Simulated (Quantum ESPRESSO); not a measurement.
**SiO2: cristobalite against stishovite under pressure**

Which form of SiO2 has the lower enthalpy, and does pressure change the order? Both are relaxed at the same set pressures.

Calculated with Quantum ESPRESSO 7.5, PBEsol, GBRV 1.5 ultrasoft potentials, cutoff 680 eV, Fermi–Dirac smearing 0.02 eV, k-mesh 6×6×4, no spin polarisation, no spin-orbit coupling.

The runs at 6 and 8 GPa are left out: their cell edges leave the smooth trend of the others, as when the structure changes.

The stishovite cell takes smearing 0.02 eV and a 7×7×10 mesh.

Near zero pressure the cristobalite cell (P4_12_12, 12 atoms) is a = 5.0164 Å, b = 5.0164 Å, c = 6.9853 Å, α = 90.00°, β = 90.00°, γ = 90.00°; the stishovite cell (P4_2/mnm, 6 atoms) is a = 4.1947 Å, b = 4.1947 Å, c = 2.6787 Å, α = 90.00°, β = 90.00°, γ = 90.00°.

```csv
P (GPa),"V, cristobalite (Å³)","V, stishovite (Å³)",ΔE (meV),ΔH = ΔE + PΔV (meV)
−1,47.662,23.650,199.6,349.4
0,43.946,23.567,208.2,208.2
1,40.923,23.486,196.5,87.7
4,36.216,23.252,127.4,−196.2
```

Values are for a formula unit, differences are stishovite less cristobalite, and 1 GPa Å³ = 6.2415 meV. **Question.** Give ΔH at 2 GPa, a row left out above, and the pressure at which the two forms cross, if they do.

Least squares with ΔH = h0 + h1 P + h2 P² gives h0 = 210.1 meV, h1 = −131.11 meV/GPa and h2 = 7.389 meV/GPa². Since dH/dP = V, the slope should equal ΔV: −20.379 Å³ × 6.2415 = −127.19 meV/GPa at 0 GPa. At 2 GPa the fit gives −22.5 meV. The run itself gives −17.3 meV, so the estimate misses by 5.2 meV, more than the largest misfit of the fitted rows (1.9 meV).

ΔH passes through zero at 1.8 GPa, above which the stishovite form is lower. The two differ in coordination, where semilocal energies can be off by tenths of an eV a formula unit, and the crossing with them by several GPa. Coesite, not calculated here, lies between them. This compares two forms alone, at zero temperature, without vibrations or barriers; other forms may lie lower.

Measured cost of this study's runs, whether or not they are used above (Quantum ESPRESSO's pw.x, PBEsol, SiO2, cutoff 680.3 eV), on shared hosts:

| run | atoms | k-mesh | hardware | runs | wall time |
| --- | --- | --- | --- | --- | --- |
| cell relaxation | 12 | 6×6×4 | 8 MPI ranks of Arm Neoverse V1 | 1 | 97 s |
| cell relaxation and bands at fixed density | 12 | 6×6×4 | 8 MPI ranks of Arm Neoverse V1 | 3 | 1.9 to 12 min each |
| cell relaxation and bands at fixed density | 12 | 6×6×4 | 8 MPI ranks of Arm Neoverse V2 | 2 | 9.5 to 9.8 min each |
| cell relaxation | 6 | 7×7×10 | 8 MPI ranks of Arm Neoverse V2 | 1 | 14 s |
| cell relaxation, bands at fixed density and linear response | 6 | 7×7×10 | 8 MPI ranks of Arm Neoverse V2 | 5 | 78 s to 1.9 min each |

[Logs are printed without paths, hosts, clocks, repeated set-up lines and the standing remarks that a program may print on its own settings, such as how far it seeks lower states.]
